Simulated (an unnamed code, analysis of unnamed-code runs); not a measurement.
# Be_Al in AlP (F-43m): charge-transition levels and formation energies

Aim: at which Fermi levels does Be_Al in AlP (F-43m) change its charge? The model is a cell of 64 host atoms with 1 Al taken out and 1 Be put in.

Program: the unnamed code. Level of theory: place-levels on PBE runs: charge-transition levels and formation energies with image-charge correction and potential alignment at the atomic sites. Results are calculated unless marked as measured.

Most raw output is cut from this account.

### Step 1. Set-up

The cell holds 64 atoms: 31 Al, 32 P and 1 Be. Its edges and angles: a = 11.014 Å, b = 11.014 Å, c = 11.014 Å, α = 90.0°, β = 90.0°, γ = 90.0°. It derives from AlP (space group F-43m). Nearest the centre at fractional (0.500, 0.500, 0.500): Be57 at 0.00 Å, P8 at 2.38 Å, P46 at 2.38 Å, P31 at 2.38 Å, P53 at 2.38 Å, Al27 at 3.89 Å, Al19 at 3.89 Å, Al12 at 3.89 Å.

The host's dielectric constants go in as inputs: 8.12 for the electrons alone, 10.38 with the ions, from a response run on this crystal (DFPT, PBE) at that run's own cell.

The cell's shortest repeat is 11.0 Å.

### Step 2. The runs of each charge state

Levels follow from differences of total energies between charge states, each relaxed by itself.

Random displacements of about 0.05 Å break the site symmetry at the start, so that the relaxation can reach a distorted minimum if there is one. Forces are taken at the zone centre alone. The cell holds 1 electron more than the neutral one, with a uniform background that keeps it neutral on the whole.

The sampling was tested on the host first: at the k-points planned (1x1x1 Gamma-centred) its energy lies 0.050 eV an atom from the dense-mesh value, so the final energies take a denser sampling.

One of the inputs; charge, spin and start change from state to state.

File qm1.relax_smeared/input.yaml:

```yaml
crystal:
  lattice:
    - [11.01445076, 0.0, 0.0]
    - [0.0, 0.0, -11.01445076]
    - [0.0, 11.01445076, 0.0]
  atoms:
    - { symbol: Al, position: [0.0, 0.0, 0.0] }
    - { symbol: Al, position: [0.0, 0.25, 0.25] }
[... 5 atom lines left out ...]
    - { symbol: P, position: [0.375, 0.375, 0.375] }
[... 3 atom lines left out ...]
    - { symbol: Al, position: [0.25, 0.25, 0.5] }
[... 6 atom lines left out ...]
    - { symbol: Al, position: [0.25, 0.5, 0.25] }
[... 7 atom lines left out ...]
    - { symbol: Al, position: [0.25, 0.5, 0.75] }
    - { symbol: Al, position: [0.25, 0.75, 0.5] }
[... 2 atom lines left out ...]
    - { symbol: P, position: [0.375, 0.625, 0.625] }
[... 2 atom lines left out ...]
    - { symbol: Al, position: [0.5, 0.25, 0.25] }
[... 3 atom lines left out ...]
    - { symbol: P, position: [0.625, 0.375, 0.125] }
[... 1 atom line left out ...]
    - { symbol: P, position: [0.875, 0.375, 0.375] }
[... 1 atom line left out ...]
    - { symbol: Al, position: [0.5, 0.25, 0.75] }
[... 1 atom line left out ...]
    - { symbol: Al, position: [0.75, 0.25, 0.5] }
[... 1 atom line left out ...]
    - { symbol: P, position: [0.625, 0.375, 0.625] }
[... 3 atom lines left out ...]
    - { symbol: Al, position: [0.5, 0.75, 0.25] }
    - { symbol: Al, position: [0.75, 0.5, 0.25] }
[... 1 atom line left out ...]
    - { symbol: P, position: [0.625, 0.625, 0.375] }
[... 3 atom lines left out ...]
    - { symbol: Be, position: [0.5, 0.5, 0.5] }
    - { symbol: Al, position: [0.5, 0.75, 0.75] }
    - { symbol: Al, position: [0.75, 0.5, 0.75] }
    - { symbol: Al, position: [0.75, 0.75, 0.5] }
[... 2 atom lines left out ...]
    - { symbol: P, position: [0.875, 0.625, 0.625] }
    - { symbol: P, position: [0.875, 0.875, 0.875] }
  host:
    repeats: [2, 2, 2]
    atoms:
      - { symbol: Al, position: [0.0, 0.0, 0.0] }
      - { symbol: Al, position: [0.0, 0.5, 0.5] }
      # ... 6 more atoms of the perfect host
total_charge: -1
basis:
  ecutwfc: 420
  xc_grid: 2
hamiltonian:
  xc: pbe
kpoints:
  mp_grid: { grid: [1, 1, 1] }
scf:
  occupations: { method: fermi_dirac, width: 0.01 }
  max_iter: 80
output:
  forces: true
  charged_corrections:
    epsilon: 8.12
    static_epsilon: 10.38
    defect_position: [0.5, 0.5, 0.5]
relax:
  f_tol: 0.01
  max_steps: 80
  random_displacement: { amplitude: 0.05, seed: 7096 }
checkpoint:
  write: "../qm1.relax_smeared.run"
  compress: false
  write_wavefunctions: true
  write_every: 100000
```

Started as:

```
> dft run input.yaml --threads 4 --pin off --max-ram 8478MiB --backend cpu --events-out ev --progress --plain --runs-dir out
```

The relaxed structure is kept and the sampling changed to a 2×2×2 shifted mesh.

The run of this state that the levels use, under PBE:

File qm1.point/input.yaml:

```yaml
crystal:
  checkpoint: "../qm1.relax_smeared.run"
  host: checkpoint
total_charge: -1
basis:
  ecutwfc: 420
  xc_grid: 2
hamiltonian:
  xc: pbe
kpoints:
  mp_grid: { grid: [2, 2, 2], shift: [0.5, 0.5, 0.5] }
scf:
  occupations: { method: fermi_dirac, width: 0.01 }
  max_iter: 80
output:
  forces: true
  eigenvalues: true
  charged_corrections:
    epsilon: 8.12
    static_epsilon: 10.38
    defect_position: [0.5, 0.5, 0.5]
  eigenstates: { localisation: true }
  populations: true
  band_densities: [{ bands: [v1, v1] }, { bands: [c1, c1] }]
  write_density: true
  write_potential: true
  volumetric_format: npy
checkpoint:
  read: "../qm1.relax_smeared.run"
  write: "../qm1.point.run"
  compress: false
  write_wavefunctions: false
  write_every: 100000
```

Relaxations under PBE at the zone centre alone; times on 4 threads of Intel Xeon Platinum 8488C (Sapphire Rapids), shared host:

| charge | moment (μB) | occupations | outcome | steps | largest displacement against the far atoms (Å) | time |
| --- | --- | --- | --- | --- | --- | --- |
| 0 | 1 | fermi-dirac | converged | 14 | 0.15 | 95 s |
| −1 | 0 | fermi-dirac | converged | 4 | 0.14 | 15 s |

Single points under PBE at a 2×2×2 shifted mesh; times on 4 threads of Intel Xeon Platinum 8488C (Sapphire Rapids), shared host:

| charge | moment (μB) | occupations | outcome | time |
| --- | --- | --- | --- | --- |
| 0 | 1 | fermi-dirac | converged | 75 s |
| −1 | 0 | fermi-dirac | converged | 40 s |

Distances (Å) from Be57 to the nearest atoms after relaxation with PBE:

| charge | moment (μB) | 1. | 2. | 3. | 4. | 5. | 6. |
| --- | --- | --- | --- | --- | --- | --- | --- |
| −1 | 0 | P 2.24 | P 2.24 | P 2.24 | P 2.24 | Al 3.84 | Al 3.84 |
| 0 | 1 | P 2.23 | P 2.23 | P 2.23 | P 2.27 | Al 3.82 | Al 3.82 |

### Step 3. Placing the levels, PBE

A charged cell interacts with its images and the background, and its potential has another zero than the host's. place-levels removes the first by a point-charge model, screened by the static dielectric constant since the ions have relaxed around the charge, and the second by comparing potentials at atoms far from the defect.

The host is a run of the defect-free crystal in the same cutoffs, grids and k-points, so that basis and sampling errors cancel in part in the differences. Its band edges come from a run of the primitive cell that searches the zone for them. Chemical potentials are energies per atom of Al (fcc) and Be (hcp), run with the same functional and cutoff.

File levels.point.yaml:

```yaml
host:
  run: host.point.run
  levels_from: { run: edges.point.run }
states: [q0_M1.point.run, qm1.point.run]
geometry_from:
  q0_M1.point.run: q0_M1.relax_smeared.run
  qm1.point.run: qm1.relax_smeared.run
chemical_potentials:
  Al:
    energy: -537.508027
    dataset: <sha256 of the dataset>
  Be:
    energy: -92.76602
    dataset: <sha256 of the dataset>
epsilon: 8.12
static_epsilon: 10.38
vertical:
  - { from: qm1.point.run, to: qm1.point_neutral.run }
```

Started as:

```
> dft place-levels levels.point.yaml -- --threads 4 --pin off --max-ram 8478MiB
```

Elapsed: 0.19 s, on 4 threads of Intel Xeon Platinum 8488C (Sapphire Rapids), shared host.

Levels between the charges placed, in eV above the valence top:

|  | gap (eV) | (0/−1) |
| --- | --- | --- |
| PBE | 1.63 | 0.10 |

Corrections by state:

| charge | moment (μB) | image terms and alignment (eV) | band filling (eV) | ε used | over the lowest of its charge, as the program ranks them, band filling apart (eV) |
| --- | --- | --- | --- | --- | --- |
| 0 | 1.0 | 0.000 | - | - | 0.000 |
| −1 | 0.0 | 0.241 | - | 10.38 | 0.000 |

The charged structures listed were also run neutral, and place-levels reads from each pair, by the potential or the spins, how wide the charge is by which they differ; that can be the carrier of either run.

| charge | rms radius (Å) | spread where it is widest against the cell (Å) | wide from (Å) | reading |
| --- | --- | --- | --- | --- |
| −1 | 6.9 | 3.96 | 1.91 | wide |

The neutral runs of these pairs need not share the spin of the lowest neutral state, and very wide values only mean spread over the cell.

From the program's caveats on the states, each cut to its opening words:

- charge −1: how wide its charge is, is not read beside other atoms or cores, and a band state would take no correction

The host's formation energy from the elements is -0.631 eV per atom; it sets how far the chemical potentials can move.

Limit set by the element alone; other compounds of these elements are not counted. Chemical potentials from the elements' reference states: Al 0.00 eV, P -1.26 eV, Be 0.00 eV. Formation energies (Al-rich), with the Fermi level at the valence top and at the conduction bottom (gap 1.63 eV):

| charge | at valence top (eV) | at conduction bottom (eV) | correction included (eV) |
| --- | --- | --- | --- |
| 0 | 1.74 | 1.74 | 0.00 |
| −1 | 1.84 | 0.20 | 0.24 |

| Fermi level (eV) | lowest formation energy (eV) |
| --- | --- |
| 0.00 | 1.74 |
| 0.15 | 1.69 |
| 0.30 | 1.54 |
| 0.44 | 1.39 |
| 0.59 | 1.24 |
| 0.74 | 1.09 |
| 0.89 | 0.94 |
| 1.04 | 0.80 |
| 1.19 | 0.65 |
| 1.34 | 0.50 |
| 1.48 | 0.35 |
| 1.63 | 0.20 |

Limit set by the element alone; other compounds of these elements are not counted. Chemical potentials from the elements' reference states: P 0.00 eV, Al -1.26 eV, Be 0.00 eV. Formation energy by charge state (P-rich; gap 1.63 eV):

| charge | at valence top (eV) | at conduction bottom (eV) | correction included (eV) |
| --- | --- | --- | --- |
| 0 | 0.48 | 0.48 | 0.00 |
| −1 | 0.57 | -1.06 | 0.24 |

(Fermi level (eV), lowest formation energy (eV)): (0.00, 0.48), (0.15, 0.43), (0.30, 0.28), (0.44, 0.13), (0.59, -0.02), (0.74, -0.17), (0.89, -0.32), (1.04, -0.47), (1.19, -0.61), (1.34, -0.76), (1.48, -0.91), (1.63, -1.06)

### Step 4. Effect of the sampling

The relaxations' own energies give the levels at their sampling, for comparison.

File levels.relax_mesh.yaml:

```yaml
host:
  run: host.relax.run
  levels_from: { run: edges.relax.run }
states: [q0_M1.relax_smeared.run, qm1.relax_smeared.run]
chemical_potentials:
  Al:
    energy: -537.508027
    dataset: <sha256 of the dataset>
  Be:
    energy: -92.76602
    dataset: <sha256 of the dataset>
```

Started as:

```
> dft place-levels levels.relax_mesh.yaml -- --threads 4 --pin off --max-ram 8478MiB
```

Wall time 0.09 s (4 threads).

Levels between neighbouring charges, in eV above the valence top:

|  | gap (eV) | (0/−1) |
| --- | --- | --- |
| the zone centre alone | 1.63 | 0.30 |
| a 2×2×2 shifted mesh | 1.63 | 0.10 |

Going from the zone centre alone to a 2×2×2 shifted mesh moves the levels that carry no band-filling term by up to 0.20 eV and formation energies against the elements by up to 0.17 eV.

### Step 5. What a wrong or other choice does

In this try the input is made faulty on purpose, to show what that does.

Another version of the file is tried.

levels.try0.yaml is levels.point.yaml with these lines changed:

```diff
-  run: host.point.run
+  run: q0_M1.point.run
```

Started as:

```
> dft place-levels levels.try0.yaml -- --threads 4 --pin off --max-ram 8478MiB
```

The job ended after 0.08 s (4 threads of Intel Xeon Platinum 8488C (Sapphire Rapids), shared host).

The change: a defect cell named as host.

The command refused this file.

### Step 6. What came out

| Property | Result |
| --- | --- |
| gap of the host | 1.63 eV (PBE) |
| level (0/minus 1) | 0.10 eV above the valence top |
| lowest of the charges placed, just above the valence top (0.02 eV) | 0 |
| lowest of the charges placed, just below the conduction bottom (0.02 eV) | −1 |
| lowest formation energy at mid-gap of the charges run, Al-rich | 1.02 eV |
| lowest formation energy at mid-gap of the charges run, P-rich | -0.24 eV |

In words: Of the charges placed (−1 and 0), the lowest changes at 0.10 eV (0/−1) above the valence top, in a gap of 1.63 eV. (0/−1) lies nearer to a band edge than the share of the finite-size correction in it (0.24 eV), and that correction holds for a localised charge alone. (0/−1) lies 0.10 eV from a band edge, less than the doubt on such levels. Charges above 0 and below −1 were not placed, so these runs say nothing of levels that involve them. States placed: 0 at 1 μB; −1 at 0 μB. Other spin states or structures, where not listed, weren't placed. Be is taken at its element; compounds, which aren't counted here, bound the chemical potentials and would shift these formation energies. Going from the zone centre alone to a 2×2×2 shifted mesh moves the levels that carry no band-filling term by up to 0.20 eV and formation energies against the elements by up to 0.17 eV. Keep in mind: PBE makes the gap too small and tends to spread out bound carriers.

[Logs are printed without paths, hosts, clocks, repeated set-up lines and the standing remarks that a program may print on its own settings, such as how far it seeks lower states.]

[Hosts, paths, dates, database ids (printed as entryN), source tags and the programs' standing remarks are cut or masked in the printed files.]

[Where a table of states has a column of steps, it counts the stored structures, which are thinned; the runs took as many ionic steps or more.]

[A defect's name tells the site on which it was built; relaxed atoms can leave that site.]

[For some hosts the program warned that the k-mesh of the response run may be too coarse for force constants and the static dielectric constant; such warnings are not shown here.]
